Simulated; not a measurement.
## Charge state +2 of V_S in CdS (P6_3mc)

How does the lattice of CdS (P6_3mc) respond to V_S at charge +2, and which states lie at the filling edge? The model is a cell of 72 host atoms with 1 S taken out.

Method: plane-wave PAW DFT, r2SCAN; relaxation and single points of a defect supercell at fixed charge in a uniform background.

### Step 1. The starting structure

The cell holds 71 atoms: 36 Cd and 35 S. Its edges and angles: a = 12.492 Å, b = 12.492 Å, c = 13.535 Å, α = 90.0°, β = 90.0°, γ = 120.0°. It derives from CdS (space group P6_3mc). Nearest the centre at fractional (0.556, 0.444, 0.438): Cd61 at 2.54 Å, Cd30 at 2.54 Å, Cd37 at 2.54 Å, Cd33 at 2.55 Å, S63 at 4.15 Å, S32 at 4.15 Å, S59 at 4.15 Å, S28 at 4.15 Å. The cell carries charge +2.

Structure file:

```xyz
71
Lattice="12.4917 0.0000 0.0000 -6.2458 10.8181 0.0000 0.0000 0.0000 13.5350" Properties=species:S:1:pos:R:3 pbc="T T T"
Cd    2.0819    1.2020    3.3845
Cd    0.0000    2.4040    0.0007
S     2.0819    1.2020    5.9344
S     0.0000    2.4040    2.5506
Cd    2.0819    1.2020   10.1520
Cd    0.0000    2.4040    6.7682
S     2.0819    1.2020   12.7019
S     0.0000    2.4040    9.3181
Cd    0.0000    4.8080    3.3845
Cd   -2.0819    6.0101    0.0007
S     0.0000    4.8080    5.9344
S    -2.0819    6.0101    2.5506
Cd    0.0000    4.8080   10.1520
Cd   -2.0819    6.0101    6.7682
S     0.0000    4.8080   12.7019
S    -2.0819    6.0101    9.3181
Cd   -2.0819    8.4141    3.3845
Cd   -4.1639    9.6161    0.0007
S    -2.0819    8.4141    5.9344
S    -4.1639    9.6161    2.5506
Cd   -2.0819    8.4141   10.1520
Cd   -4.1639    9.6161    6.7682
S    -2.0819    8.4141   12.7019
S    -4.1639    9.6161    9.3181
Cd    6.2458    1.2020    3.3845
Cd    4.1639    2.4040    0.0007
S     6.2458    1.2020    5.9344
S     4.1639    2.4040    2.5506
Cd    6.2458    1.2020   10.1520
Cd    4.1639    2.4040    6.7682
S     6.2458    1.2020   12.7019
S     4.1639    2.4040    9.3181
Cd    4.1639    4.8080    3.3845
Cd    2.0819    6.0101    0.0007
S     2.0819    6.0101    2.5506
Cd    4.1639    4.8080   10.1520
Cd    2.0819    6.0101    6.7682
S     4.1639    4.8080   12.7019
S     2.0819    6.0101    9.3181
Cd    2.0819    8.4141    3.3845
Cd    0.0000    9.6161    0.0007
S     2.0819    8.4141    5.9344
S     0.0000    9.6161    2.5506
Cd    2.0819    8.4141   10.1520
Cd    0.0000    9.6161    6.7682
S     2.0819    8.4141   12.7019
S     0.0000    9.6161    9.3181
Cd   10.4097    1.2020    3.3845
Cd    8.3278    2.4040    0.0007
S    10.4097    1.2020    5.9344
S     8.3278    2.4040    2.5506
Cd   10.4097    1.2020   10.1520
Cd    8.3278    2.4040    6.7682
S    10.4097    1.2020   12.7019
S     8.3278    2.4040    9.3181
Cd    8.3278    4.8080    3.3845
Cd    6.2458    6.0101    0.0007
S     8.3278    4.8080    5.9344
S     6.2458    6.0101    2.5506
Cd    8.3278    4.8080   10.1520
Cd    6.2458    6.0101    6.7682
S     8.3278    4.8080   12.7019
S     6.2458    6.0101    9.3181
Cd    6.2458    8.4141    3.3845
Cd    4.1639    9.6161    0.0007
S     6.2458    8.4141    5.9344
S     4.1639    9.6161    2.5506
Cd    6.2458    8.4141   10.1520
Cd    4.1639    9.6161    6.7682
S     6.2458    8.4141   12.7019
S     4.1639    9.6161    9.3181
```

Screening for the image-charge correction: ε∞ = (6.29, 6.29, 6.38), ε0 = (9.82, 9.82, 10.49), computed on the host (DFPT, PBEsol, on the r2SCAN cell), and a cell off the functional's own equilibrium shifts the ionic part.

The cell's shortest repeat is 12.5 Å.

### Step 2. Relaxation, r2SCAN

Random displacements of about 0.05 Å break the site symmetry at the start, so that the relaxation can reach a distorted minimum if there is one. Forces are taken at one point at (¼, ¼, ¼). The cell holds 2 electrons fewer than the neutral one, with a uniform background that keeps it neutral on the whole.

Contents of qp2.relax/input.yaml:

```yaml
crystal:
  lattice:
    - [4.16389211, -3.0e-08, 0.0]
    - [-2.08194603, 3.60603636, 0.0]
    - [0.0, 0.0, 6.76750658]
  atoms:
    - { symbol: Cd, position: [0.66666667, 0.33333333, 0.50010523] }
    - { symbol: Cd, position: [0.33333333, 0.66666667, 0.00010523] }
    - { symbol: S, position: [0.66666667, 0.33333333, 0.87689477] }
    - { symbol: S, position: [0.33333333, 0.66666667, 0.37689477] }
  supercell: [3, 3, 2]
  defects: [{ vacancy: 34 }]
total_charge: 2
basis:
  ecutwfc: 500
  xc_grid: 2
hamiltonian:
  xc: r2scan
  pseudopotentials: { kind: paw, paw: { folder: soft_1 } }
kpoints:
  mp_grid: { grid: [1, 1, 1], shift: [0.25, 0.25, 0.25] }
scf:
  occupations: { method: fixed }
  max_iter: 60
output:
  forces: true
  charged_corrections: { epsilon: [6.29, 6.29, 6.38], static_epsilon: [9.82, 9.82, 10.49] }
relax:
  f_tol: 0.02
  max_steps: 80
  random_displacement: { amplitude: 0.05, seed: 8467 }
checkpoint:
  write: "../qp2.relax.run"
  compress: false
  write_wavefunctions: true
  write_every: 100000
```

The run is started by

```bash
$ dft run input.yaml --threads 6 --pin off --max-ram 37683MiB --backend cuda --events-out ev --progress --plain --runs-dir out
```

Numbers of over 12 decimals in the logs are rounded to 6 here.

The log of the run:

```text
[... repeated set-up lines and file paths are left out, and long positions are rounded to six places ...]
Engine: dft, x86_64-unknown-linux-gnu
Pseudopotentials: kind: paw
Pseudopotential: Cd, paw, valence charge 20, recommended cutoff 500 eV (meta_gga), soft_1/Cd.paw
Pseudopotential: S, paw, valence charge 6, recommended cutoff 500 eV (meta_gga), soft_1/S.paw
Functional definition: r2SCAN
  parameter k0 = 0.174
  parameter k1 = 0.065
  parameter a1 = 4.9479
  exchange = r2scan_x(k0 = k0, k1 = k1, a1 = a1)
  correlation = r2scan_c
device memory: the entry about to start is reckoned to put 8.6 GiB on a device that reports 78.6 GiB free
GPU FFT provider: cuFFT
GPU libraries: cuBLAS 13.8.2, cuFFT 12.4.0, cuSOLVER 12.3.4
Crystal: 71 atoms, lattice volume = 1829.072 Å³
Basis set: ecut = 500 eV, 46549 PW (Γ), exchange–correlation on 192×192×200 points (8 copies of the dense FFT grid, shifted against one another)
Bands: 557, of which v1, the nominal top of the filled ones, is band 464 counted from 1 (463 counted from 0)
Symmetry: 1 space group operations
k-points: 1
Non-local potential: Cd, projectors of the file, l = 0: 3, l = 1: 2, l = 2: 2, l = 3: 1
Non-local potential: S, projectors of the file, l = 0: 2, l = 1: 2, l = 2: 1
PAW form: soft (Blöchl's): semilocal exchange-correlation on the pseudo side does not see the compensation charge
PAW frozen core: Cd, regenerated for the run's functional (the file was generated under x = pbe(κ = 0.804, μ = 0.219515), c = pbe(β = 0.066725))
PAW frozen core: S, regenerated for the run's functional (the file was generated under x = pbe(κ = 0.804, μ = 0.219515), c = pbe(β = 0.066725))
PAW one-centre angular grid: Cd, 590 points (default); XC on 160 Gauss nodes
PAW one-centre angular grid: S, 302 points (default); XC on 160 Gauss nodes
Initial density: superposition of atomic densities (chi_scale 0.1, normalization cell, long waves kept (reshape's long-wave potential 0.17 eV rms))
Initial wavefunctions: pseudopotential atomic-orbital guess
GPU buffer pool allocated for 921600 grid points (all kernels)
GPU transforms: local potential and band sums: pruned to the plane-wave sphere, on 96×96×100
Functional: x = r2scan, c = r2scan; τ floored in thin density (d = 2e-4 eV/Å³)
iter 1 solved again at ethr=2.21e-3 eV; its pass at ethr=3.10e-3 eV (dr2=2.05e1 eV) is discarded
SCF iter   1: F=—  HF=-329431.039682 eV  |F-HF|=—  |Δ(HF+E_count)|=         —  Δρ=3.65e-2  dr2=2.05e1  dr2_τ=4.32e-1  ethr=2.21e-3  ⟨swp⟩=1.0  Hψ=2215  notcnv=0  defer=88
preconditioner: auto → Resta (q_TF=auto, 2.437 Å⁻¹)  ε∞=4.2  [insulator: Δε(μ)=1.486 eV  Ē_g=12.328 eV  n_scr=442 (ndim 8)  ℏωp=22.0 eV  f_vac=0.085  ε∞_Penn≈4.2]
SCF iter   2: F=—  HF=-329428.070208 eV  |F-HF|=—  |Δ(HF+E_count)|=    2.97e0  Δρ=1.59e-2  dr2=4.05e0  dr2_τ=4.28e-1  ethr=2.21e-3  ⟨swp⟩=3.0  Hψ=759  notcnv=0  defer=91
SCF iter   3: F=—  HF=-329428.812493 eV  |F-HF|=—  |Δ(HF+E_count)|=   7.42e-1  Δρ=5.87e-3  dr2=6.40e-1  dr2_τ=1.01e-2  ethr=4.37e-4  ⟨swp⟩=4.0  Hψ=943  notcnv=0  defer=91
SCF iter   4: F=—  HF=-329428.911677 eV  |F-HF|=—  |Δ(HF+E_count)|=   9.92e-2  Δρ=1.08e-3  dr2=2.10e-2  dr2_τ=8.18e-4  ethr=6.90e-5  ⟨swp⟩=3.0  Hψ=757  notcnv=0  defer=91
SCF iter   5: F=—  HF=-329428.911178 eV  |F-HF|=—  |Δ(HF+E_count)|=   4.99e-4  Δρ=2.40e-4  dr2=1.70e-3  dr2_τ=7.00e-5  ethr=2.26e-6  ⟨swp⟩=2.0  Hψ=790  notcnv=0  defer=91
SCF iter   6: F=—  HF=-329428.937615 eV  |F-HF|=—  |Δ(HF+E_count)|=   2.64e-2  Δρ=7.45e-5  dr2=1.26e-4  dr2_τ=6.92e-6  ethr=1.83e-7  ⟨swp⟩=2.0  Hψ=987  notcnv=0  defer=91
SCF iter   7: F=—  HF=-329428.937651 eV  |F-HF|=—  |Δ(HF+E_count)|=   3.62e-5  Δρ=3.28e-5  dr2=1.75e-5  dr2_τ=7.78e-7  ethr=1.36e-8  ⟨swp⟩=2.0  Hψ=932  notcnv=0  defer=91
SCF iter   8: F=-329428.937652 eV  HF=-329428.937653 eV  |F-HF|=5.73e-7  |Δ(HF+E_count)|=   1.37e-6  Δρ=1.00e-5  dr2=1.95e-6  dr2_τ=9.20e-8  ethr=1.08e-9  ⟨swp⟩=4.0  Hψ=1702  notcnv=0
SCF 1 converged in 8 iterations: F = -329428.937652 eV  dr2 = 1.95e-6
  greatest PAW one-centre occupation: 1.002 electrons in one spin orbital (limit 2), on the Cd atom at site 36 (counted from 0), in its partial waves of l = 0
relax step   1: F+E_penalty+E_count = -329428.93765203 eV  Δ(F+E_penalty+E_count) = +0.000e0 eV  max|allowed force component| = 1.209e0 eV/Å  Δτ_max = 0.0000 Å  (8 SCF iters, dr2 threshold 1.00e-5 eV, accepted)
[... the SCF cycles and remarks between the steps are left out from here to the last step ...]
relax step   2: F+E_penalty+E_count = -329430.40615906 eV  Δ(F+E_penalty+E_count) = -1.469e0 eV  max|allowed force component| = 7.264e-1 eV/Å  Δτ_max = 0.1947 Å  (6 SCF iters, dr2 threshold 9.13e-5 eV, accepted)
relax step   3: F+E_penalty+E_count = -329430.95090144 eV  Δ(F+E_penalty+E_count) = -5.447e-1 eV  max|allowed force component| = 4.069e-1 eV/Å  Δτ_max = 0.1996 Å  (7 SCF iters, dr2 threshold 3.30e-5 eV, accepted)
relax step   4: F+E_penalty+E_count = -329431.15863723 eV  Δ(F+E_penalty+E_count) = -2.077e-1 eV  max|allowed force component| = 1.452e-1 eV/Å  Δτ_max = 0.1950 Å  (7 SCF iters, dr2 threshold 5.20e-5 eV, accepted)
relax step   5: F+E_penalty+E_count = -329431.19451580 eV  Δ(F+E_penalty+E_count) = -3.588e-2 eV  max|allowed force component| = 5.218e-2 eV/Å  Δτ_max = 0.1091 Å  (8 SCF iters, dr2 threshold 2.68e-6 eV, accepted)
relax step   6: F+E_penalty+E_count = -329431.19712532 eV  Δ(F+E_penalty+E_count) = -2.610e-3 eV  max|allowed force component| = 2.177e-2 eV/Å  Δτ_max = 0.0470 Å  (8 SCF iters, accepted)
SCF iter   1: F=—  HF=-329431.167615 eV  |F-HF|=—  |Δ(HF+E_count)|=         —  Δρ=1.54e-4  dr2=3.17e-4  dr2_τ=9.08e-3  ethr=5.71e-7  ⟨swp⟩=4.0  Hψ=1302  notcnv=0  defer=91
SCF iter   2: F=—  HF=-329431.171572 eV  |F-HF|=—  |Δ(HF+E_count)|=   3.96e-3  Δρ=6.82e-5  dr2=3.90e-5  dr2_τ=7.43e-6  ethr=3.41e-8  ⟨swp⟩=2.0  Hψ=1083  notcnv=0  defer=91
SCF iter   3: F=—  HF=-329431.197225 eV  |F-HF|=—  |Δ(HF+E_count)|=   2.57e-2  Δρ=3.89e-5  dr2=1.50e-5  dr2_τ=1.68e-6  ethr=4.21e-9  ⟨swp⟩=2.0  Hψ=667  notcnv=0  defer=89
SCF iter   4: F=—  HF=-329431.197232 eV  |F-HF|=—  |Δ(HF+E_count)|=   7.75e-6  Δρ=6.18e-6  dr2=1.13e-6  dr2_τ=2.84e-8  ethr=1.61e-9  ⟨swp⟩=2.0  Hψ=932  notcnv=0  defer=89
SCF iter   5: F=—  HF=-329431.197233 eV  |F-HF|=—  |Δ(HF+E_count)|=   2.27e-7  Δρ=2.45e-6  dr2=1.23e-7  dr2_τ=2.04e-9  ethr=1.22e-10  ⟨swp⟩=2.0  Hψ=785  notcnv=0  defer=89
SCF iter   6: F=-329431.197233 eV  HF=-329431.197233 eV  |F-HF|=4.02e-9  |Δ(HF+E_count)|=   1.54e-8  Δρ=6.96e-7  dr2=1.14e-8  dr2_τ=6.82e-10  ethr=1.08e-11  ⟨swp⟩=4.0  Hψ=1771  notcnv=0
SCF 7 converged in 6 iterations: F = -329431.197233 eV  dr2 = 1.14e-8
relax step   7: F+E_penalty+E_count = -329431.19723259 eV  Δ(F+E_penalty+E_count) = -1.073e-4 eV  max|allowed force component| = 1.583e-3 eV/Å  Δτ_max = 0.0038 Å  (6 SCF iters, accepted)
NSCF: frozen V_eff on 1 k-points
the band table was solved once a step of the walk had ended and its energy, with any forces and stress, was formed, with the checks that follow a solve (2760 applications of the Hamiltonian). They found nothing against the state; [...]
iter 1 solved again at ethr=1.24e-12 eV; its pass at ethr=3.10e-3 eV (dr2=1.15e-8 eV) is discarded
SCF iter   1: F=—  HF=-329431.197232 eV  |F-HF|=—  |Δ(HF+E_count)|=         —  Δρ=6.94e-7  dr2=1.14e-8  dr2_τ=6.79e-10  ethr=1.24e-12  ⟨swp⟩=2.0  Hψ=2011  notcnv=0
SCF iter   2: F=-329431.197232 eV  HF=-329431.197232 eV  |F-HF|=1.63e-9  |Δ(HF+E_count)|=  8.15e-10  Δρ=2.43e-7  dr2=2.88e-9  dr2_τ=6.71e-11  ethr=1.23e-12  ⟨swp⟩=3.0  Hψ=1214  notcnv=0
SCF 8 converged in 2 iterations: F = -329431.197232 eV  dr2 = 2.88e-9
NSCF: frozen V_eff on 1 k-points
the band table was solved once a step of the walk had ended and its energy, with any forces and stress, was formed, with the checks that follow a solve (1978 applications of the Hamiltonian). They found nothing against the state; [...]
SCF converged after 2 iterations
Free energy (F): -329431.197232 eV
Harris-Foulkes:  -329431.197232 eV  (|F-HF|=1.63e-9)
Internal energy: -329431.197232 eV  (E = F + TS)
E sigma→0 (E₀):  -329431.197232 eV
Fermi energy:    6.014895 eV
--- Per-component energies (eV) ---
  E_band       = -19585.876026
  E_kinetic    = 19520.544861
  E_local      = -149982.013162  (includes V_loc(G=0)·N_el)
  E_nonlocal   = 5571.973583
  E_hartree    = 68358.722494
  E_xc         = -8265.866669
  E_vxc        = -10884.600536  (∫ρ·V_xc dr)
  E_paw        = -169981.555457  (= ΣΔE_a)
  E_vpaw       = -21210.773829  (= ΣTr[D̂ρ^β])
  E_aug_tail   = 0.000395  (compensation charges beyond the density's cutoff)
  E_vtau       = 681.551716  (kinetic-family band-sum trace: ∫τ·v_τ [+ j·A + Jᵃ·Aᵃ] dr)
  E_ewald      = -94628.829911
  E_core_change = -24.173366  (= ΣΔE_core)
  E_smearing   = -0.000000  (= −TS)
  E_closure    = 0.000000  (closes the sum)
  E_deformation_potential = 24.705203  (in the stress; not in F)
  Σ components = -329431.197232   (vs F -329431.197232, Δ=0.00e0)
--- Forces (eV/Å), atoms counted from 1 ---
  atom   1  Cd     0.00036857    -0.00024730    -0.00085564
  atom   2  Cd     0.00022742    -0.00024987     0.00058649
  [... 25 atoms left out ...]
  atom  28  S      0.00036170    -0.00074930    -0.00037194
  [... 1 atom left out ...]
  atom  30  Cd     0.00021286    -0.00042639    -0.00060567
  [... 1 atom left out ...]
  atom  32  S      0.00064901    -0.00159964     0.00085762
  atom  33  Cd     0.00030524    -0.00039135     0.00039913
  [... 1 atom left out ...]
  atom  35  S      0.00011644     0.00035254    -0.00055665
  [... 1 atom left out ...]
  atom  37  Cd    -0.00024312     0.00006828    -0.00017396
  [... 1 atom left out ...]
  atom  39  S     -0.00033548     0.00001407     0.00021321
  [... 19 atoms left out ...]
  atom  59  S      0.00104101     0.00028518    -0.00041195
  [... 1 atom left out ...]
  atom  61  Cd     0.00044060     0.00005830    -0.00082534
  [... 1 atom left out ...]
  atom  63  S      0.00159353     0.00056370     0.00075667
  [... 8 atoms left out ...]
  max |Σ_I F_I| component: 2.27e-2 eV/Å
--- Charged-cell corrections in eV (Makov–Payne, q = +2.000 e, ε = [9.820, 9.820, 10.490]) ---
  F (periodic)     = -329431.197232  (uncorrected; the corrections below are reported, never added to it)
  E_corr1          = +0.667777  (monopole, q²α_M/2ε̄L, of the cell on which ε is isotropic)
  F Makov-Payne    = -329430.529456  (F + E_corr1; no measured alignment; for a localised charge, not one spread in a band: unchecked)
  no potential alignment in this run, which stands beside a crystal: run the host's input off dft write-host-input, and read the two finished runs by dft place-levels (neither reads a slab, a wire or a sheet, whose cell leaves a vacuum)
--- Band table (eV) ---
  k-point 0: bands = ["-98.3555", "-98.3551", "-98.3489", "-98.2235", [... 549 left out ...] "13.7025", "13.7191", "13.7363", "13.7633"]
--- Relaxed structure (7 steps of the walk, 7 accepted, 0 SCFs on fresh bases) ---
  F+E_penalty+E_count = -329431.19723259 eV   max|allowed force component| = 1.583e-3 eV/Å
  atoms:
    - { symbol: Cd, position: [0.219337, 0.108787, 0.246333] }
    - { symbol: Cd, position: [0.108762, 0.221247, 0.000155] }
    [... 25 atoms left out ...]
    - { symbol: S, position: [0.441622, 0.216359, 0.187022] }
    [... 1 atom left out ...]
    - { symbol: Cd, position: [0.416658, 0.168079, 0.516910] }
    [... 1 atom left out ...]
    - { symbol: S, position: [0.443736, 0.220335, 0.694095] }
    - { symbol: Cd, position: [0.555782, 0.443152, 0.197042] }
    [... 1 atom left out ...]
    - { symbol: S, position: [0.442214, 0.556770, 0.187345] }
    [... 1 atom left out ...]
    - { symbol: Cd, position: [0.416874, 0.582117, 0.516743] }
    [... 1 atom left out ...]
    - { symbol: S, position: [0.443856, 0.555164, 0.693755] }
    [... 19 atoms left out ...]
    - { symbol: S, position: [0.782581, 0.557305, 0.187104] }
    [... 1 atom left out ...]
    - { symbol: Cd, position: [0.830965, 0.582369, 0.516968] }
    [... 1 atom left out ...]
    - { symbol: S, position: [0.778817, 0.555378, 0.694171] }
    [... 8 atoms left out ...]
```

Elapsed: 19 s, on 1 × NVIDIA H100 80GB HBM3 with 6 threads of AMD EPYC 7R13 (Zen 3), shared host; peak memory 3 GiB; 25 s of CPU time.

Relaxation path:

```tsv
step	energy less that of the first step (eV)	largest force component (eV/Å)
1	0.0000	1.2085
2	-1.4685	0.7264
3	-2.0132	0.4069
4	-2.2210	0.1452
5	-2.2569	0.0522
6	-2.2595	0.0218
7	-2.2596	0.0016
```

The atoms that moved most (Å, from the sites as typed, ahead of the random displacement, the mean shift of all atoms taken out):

```tsv
atom	dx	dy	dz	length
Cd33	0.011	-0.007	-0.720	0.720
Cd37	-0.511	0.295	0.224	0.630
Cd61	0.497	0.297	0.227	0.622
Cd30	-0.009	-0.578	0.226	0.621
Cd34	-0.057	0.033	-0.057	0.087
Cd26	-0.010	-0.053	-0.062	0.082
Cd57	0.041	0.036	-0.060	0.081
Cd69	-0.008	0.043	0.065	0.078
```

The largest force component ends at 0.0016 eV/Å, within the tolerance of 0.02 eV/Å. The energy fell by 2.26 eV, counted from the randomly displaced start.

The atoms nearest to the centre after the run:

```tsv
atom	distance (Å)
Cd61	3.163
Cd37	3.172
Cd30	3.173
Cd33	3.267
S58	4.159
S66	4.162
S42	4.165
S27	4.166
S11	4.172
S3	4.175
S35	4.185
S59	4.196
S28	4.203
S39	4.211
S63	4.221
S32	4.225
```

(Continued in part 2 of 2.)

[Logs are printed without paths, hosts, clocks, repeated set-up lines and the standing remarks that a program may print on its own settings, such as how far it seeks lower states.]

[Hosts, paths, dates, database ids (printed as entryN), source tags and the programs' standing remarks are cut or masked in the printed files.]

[A defect's name tells the site on which it was built; relaxed atoms can leave that site.]

[For some hosts the program warned that the k-mesh of the response run may be too coarse for force constants and the static dielectric constant; such warnings are not shown here.]
